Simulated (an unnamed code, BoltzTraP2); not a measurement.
## Band extrema and thermoelectric coefficients of Zn2SeS

How do electrons and holes move in Zn2SeS? Find the band edges, their curvature and the transport coefficients against doping.

Calculated with the unnamed code; DFT PBEsol+D4, scalar-relativistic, plane waves, PAW.

**1. Starting point**

Symmetry: R3m, No. 160, trigonal system. Conventional cell: a = 3.907 Å, b = 3.907 Å, c = 19.151 Å, α = 90.00°, β = 90.00°, γ = 120.00°. Zn has 1 S at 2.33 Å and 3 Se at 2.42 Å nearest. Nearest to Zn lie 3 S at 2.37 Å and 1 Se at 2.45 Å. Se has 4 Zn at 2.42 to 2.45 Å nearest. Nearest to S lie 4 Zn at 2.33 to 2.37 Å. Farther neighbours and most contacts between anions are not listed.

**2. A first look on a coarse mesh**

A cheap first run: it tells metal from semiconductor and sets the mesh and the occupations of what follows.

input.yaml reads:

```yaml
crystal:
  lattice:
    - [1.95375, 1.127998, 6.383653]
    - [-1.95375, 1.127998, 6.383653]
    - [0.0, -2.255996, 6.383653]
  atoms:
    - { symbol: Zn, position: [0.003744, 0.003744, 0.003744] }
    - { symbol: Zn, position: [0.496377, 0.496377, 0.496377] }
    - { symbol: Se, position: [0.624527, 0.624527, 0.624527] }
    - { symbol: S, position: [0.125351, 0.125351, 0.125351] }
kpoints:
  mp_grid: { grid: [6, 6, 6] }
hamiltonian:
  xc: pbesol
  dispersion: d4
scf:
  occupations: { method: gaussian, width: 0.1 }
output:
  forces: true
  stress: true
  eigenvalues: true
```

Launch:

```sh
$ dft run input.yaml --threads 2 --pin off --max-ram 5120MiB --backend cpu --events-out ev --progress --plain --runs-dir out
```

Numbers of over 12 decimals in the logs are rounded to 6 here.

Log:

```text
basis.fft_grid_basis auto: the FFT boxes are laid along the combinations [[1, 0, -1], [0, 1, -1], [0, 0, 1]] of the cell's own vectors, 3.907, 3.907 and 6.771 Å long. The dense box has 27×27×48 points. Along the cell's own vectors, as sized, it would have 48×48×48, 3.16 times as many. Of the 6 symmetry operations that the crystal satisfies within crystal.symmetry.tolerance (time reversal apart; of a slab, those that  [...]
Engine: dft, x86_64-unknown-linux-gnu
Pseudopotentials: kind: paw
Pseudopotential: Zn, paw, valence charge 12, recommended cutoff 420 eV (normal), Zn.paw
Pseudopotential: Se, paw, valence charge 16, recommended cutoff 420 eV (normal), Se.paw
Pseudopotential: S, paw, valence charge 6, recommended cutoff 420 eV (normal), S.paw
Functional definition: PBEsol
  exchange = pbesol_x
  correlation = pbesol_c
Crystal: 4 atoms, lattice volume = 84.411 Å³
Basis set: ecut = 420 eV, 1701 PW (Γ), FFT grids on a1−a3, a2−a3, a3, exchange–correlation on 54×54×96 points (8 copies of the dense FFT grid, shifted against one another)
Bands: 28, of which v1, the nominal top of the filled ones, is band 23 counted from 1 (22 counted from 0)
Symmetry: 6 space group operations
Space group: R3m (ITA 160), of the structure as read, at distance tolerance 4.4e-5 Å
k-points: 32 of 216 (time reversal used)
Non-local potential: Zn, projectors of the file, l = 0: 2, l = 1: 2, l = 2: 3, l = 3: 1
Non-local potential: Se, projectors of the file, l = 0: 2, l = 1: 2, l = 2: 3, l = 3: 1
Non-local potential: S, projectors of the file, l = 0: 2, l = 1: 2, l = 2: 2
PAW form: soft (Blöchl's): semilocal exchange-correlation on the pseudo side does not see the compensation charge
PAW frozen core: Zn, regenerated for the run's functional, and the local potential with it (the file was generated under x = pbe(κ = 0.804, μ = 0.219515), c = pbe(β = 0.066725))
PAW frozen core: Se, regenerated for the run's functional, and the local potential with it (the file was generated under x = pbe(κ = 0.804, μ = 0.219515), c = pbe(β = 0.066725))
PAW frozen core: S, regenerated for the run's functional, and the local potential with it (the file was generated under x = pbe(κ = 0.804, μ = 0.219515), c = pbe(β = 0.066725))
PAW one-centre angular grid: Zn, 590 points (default); XC on 64 Gauss nodes
PAW one-centre angular grid: Se, 590 points (default); XC on 64 Gauss nodes
PAW one-centre angular grid: S, 110 points (default); XC on 64 Gauss nodes
Initial density: superposition of atomic densities (neutral atoms: chi_scale 0, normalization atom), corrected by the library's trained network
Initial wavefunctions: pseudopotential atomic-orbital guess
Functional: x = pbesol(κ = 0.804, μ = 0.123457), c = pbesol(β = 0.046)
SCF iter   1: F=—  HF=-12874.565467 eV  |F-HF|=—  |Δ(HF+E_count)|=         —  Δρ=4.71e-3  dr2=2.17e-2  ethr=1.77e-3  ⟨swp⟩=5.3  Hψ=3980  notcnv=0
preconditioner: auto → Resta (q_TF=auto, 2.466 Å⁻¹)  ε∞=6.0  [insulator: Δε(μ)=1.351 eV  Ē_g=10.815 eV  σ=0.100 eV  W_gap=1.00  n_scr=22 (ndim 8)  ℏωp=24.2 eV  f_vac=0.070  D(μ)=0.00/eV (n_scr^D=0)  ε∞_Penn≈6.0]
SCF iter   2: F=—  HF=-12874.559234 eV  |F-HF|=—  |Δ(HF+E_count)|=   6.23e-3  Δρ=1.71e-3  dr2=4.57e-3  ethr=4.73e-5  ⟨swp⟩=2.0  Hψ=1555  notcnv=0
SCF iter   3: F=—  HF=-12874.558381 eV  |F-HF|=—  |Δ(HF+E_count)|=   8.53e-4  Δρ=1.33e-3  dr2=1.10e-3  ethr=9.93e-6  ⟨swp⟩=2.0  Hψ=1408  notcnv=0
automatic band count: iteration 3 solves 27 bands in place of 28: the levels show a gap, and the empty bands left out lie too high to hold charge; the band table lists the bands solved (type scf.n_extra_bands for more)
SCF iter   4: F=—  HF=-12874.558016 eV  |F-HF|=—  |Δ(HF+E_count)|=   3.65e-4  Δρ=3.78e-4  dr2=1.39e-4  ethr=2.39e-6  ⟨swp⟩=2.0  Hψ=1317  notcnv=0
SCF iter   5: F=—  HF=-12874.558073 eV  |F-HF|=—  |Δ(HF+E_count)|=   5.75e-5  Δρ=1.02e-4  dr2=1.33e-5  ethr=3.02e-7  ⟨swp⟩=2.9  Hψ=1404  notcnv=0
SCF iter   6: F=—  HF=-12874.558096 eV  |F-HF|=—  |Δ(HF+E_count)|=   2.28e-5  Δρ=4.44e-5  dr2=1.43e-6  ethr=2.90e-8  ⟨swp⟩=2.0  Hψ=1442  notcnv=0
SCF iter   7: F=—  HF=-12874.558098 eV  |F-HF|=—  |Δ(HF+E_count)|=   1.63e-6  Δρ=3.86e-5  dr2=7.46e-7  ethr=3.10e-9  ⟨swp⟩=2.0  Hψ=1600  notcnv=0
SCF iter   8: F=-12874.558098 eV  HF=-12874.558098 eV  |F-HF|=7.12e-8  |Δ(HF+E_count)|=   3.26e-7  Δρ=7.43e-6  dr2=3.99e-8  ethr=2.17e-10  ⟨swp⟩=3.1  Hψ=3847  notcnv=0
SCF 1 converged in 8 iterations: F = -12874.558098 eV  dr2 = 3.99e-8
  greatest PAW one-centre occupation: 1.000 electrons in one spin orbital (limit 2), on the Se atom at site 2 (counted from 0), in its partial waves of l = 2
SCF converged after 8 iterations
Free energy (F): -12874.558098 eV
Harris-Foulkes:  -12874.558098 eV  (|F-HF|=7.12e-8)
Internal energy: -12874.558098 eV  (E = F + TS)
E sigma→0 (E₀):  -12874.558098 eV
Fermi energy:    7.125736 eV
--- Per-component energies (eV) ---
  E_band       = -381.336462
  E_kinetic    = 488.120864
  E_local      = -6655.774484  (includes V_loc(G=0)·N_el)
  E_nonlocal   = 666.730201
  E_hartree    = 2994.934425
  E_xc         = -470.737374
  E_vxc        = -290.436610  (∫ρ·V_xc dr)
  E_paw        = -6034.136646  (= ΣΔE_a)
  E_vpaw       = -579.846953  (= ΣTr[D̂ρ^β])
  E_aug_tail   = -0.001274  (compensation charges beyond the density's cutoff)
  E_ewald      = -3865.636395
  E_disp       = -0.722526  (pairwise vdW)
  E_core_change = 2.665110  (= ΣΔE_core)
  E_smearing   = -0.000000  (= −TS)
  E_closure    = -0.000000  (closes the sum)
  Σ components = -12874.558098   (vs F -12874.558098, Δ=0.00e0)
--- Forces (eV/Å), atoms counted from 1 ---
  atom   1  Zn     0.00000000     0.00000000     0.02011952
  atom   2  Zn     0.00000000     0.00000000    -0.01120240
  atom   3  Se    -0.00000000    -0.00000000    -0.01953305
  atom   4  S     -0.00000000    -0.00000000     0.01063026
  max |Σ_I F_I| component: 1.43e-5 eV/Å
--- Stress (GPa, compression-positive) ---
       -2.442910       0.000000      -0.000000
       -0.000000      -2.442910       0.000000
       -0.000000       0.000000      -2.456846
  P = ⅓ Tr σ = -2.4476 GPa (-24.476 kbar)
--- Band table (eV; the first three rows and the last of 32) ---
  k-point 0: bands = [... 19 lower, 5.2557, 6.2471, 6.4395, 6.4395, 7.8070, 9.1641, 12.2488, 12.2488]
  k-point 1: bands = [... 19 lower, 4.8311, 4.9902, 5.9130, 6.0136, 9.1495, 10.2983, 11.6920, 12.2110]
  k-point 2: bands = [... 19 lower, 3.1313, 4.5355, 4.9936, 5.3037, 10.0459, 10.4856, 11.4580, 12.6060]
  k-point 31: bands = [... 19 lower, 5.4171, 5.4171, 6.1951, 6.1951, 9.0408, 9.5510, 12.6037, 12.7328]
```

Wall time 2.6 s (2 threads of Intel Xeon Platinum 8488C (Sapphire Rapids), shared host); peak memory 0.42 GiB; 5 s of CPU time.

Numbers from this step:

| Property | Result |
| --- | --- |
| free energy | -12874.5581 eV |
| pressure | -2.448 GPa |
| energy per atom | -3218.6395 eV |
| volume per atom | 21.10 Å³ |
| VBM k | 0, 0, 0 |
| CBM k | 0, 0, 0 |
| gap on the ground-state mesh | 1.367 eV |
| direct gap on the ground-state mesh | 1.367 eV |

The cell starts stretched (-2.4 GPa), and the mesh shows a gap of 1.37 eV.

(Part 1 of 3 ends here.)

[Launcher and loader lines and one remark on files are left out of these logs.]

[Logs are printed without paths, hosts, clocks, repeated set-up lines and the standing remarks that a program may print on its own settings, such as how far it seeks lower states.]

[Hosts, paths, dates, database ids (printed as entryN), source tags and the programs' standing remarks are cut or masked in the printed files.]
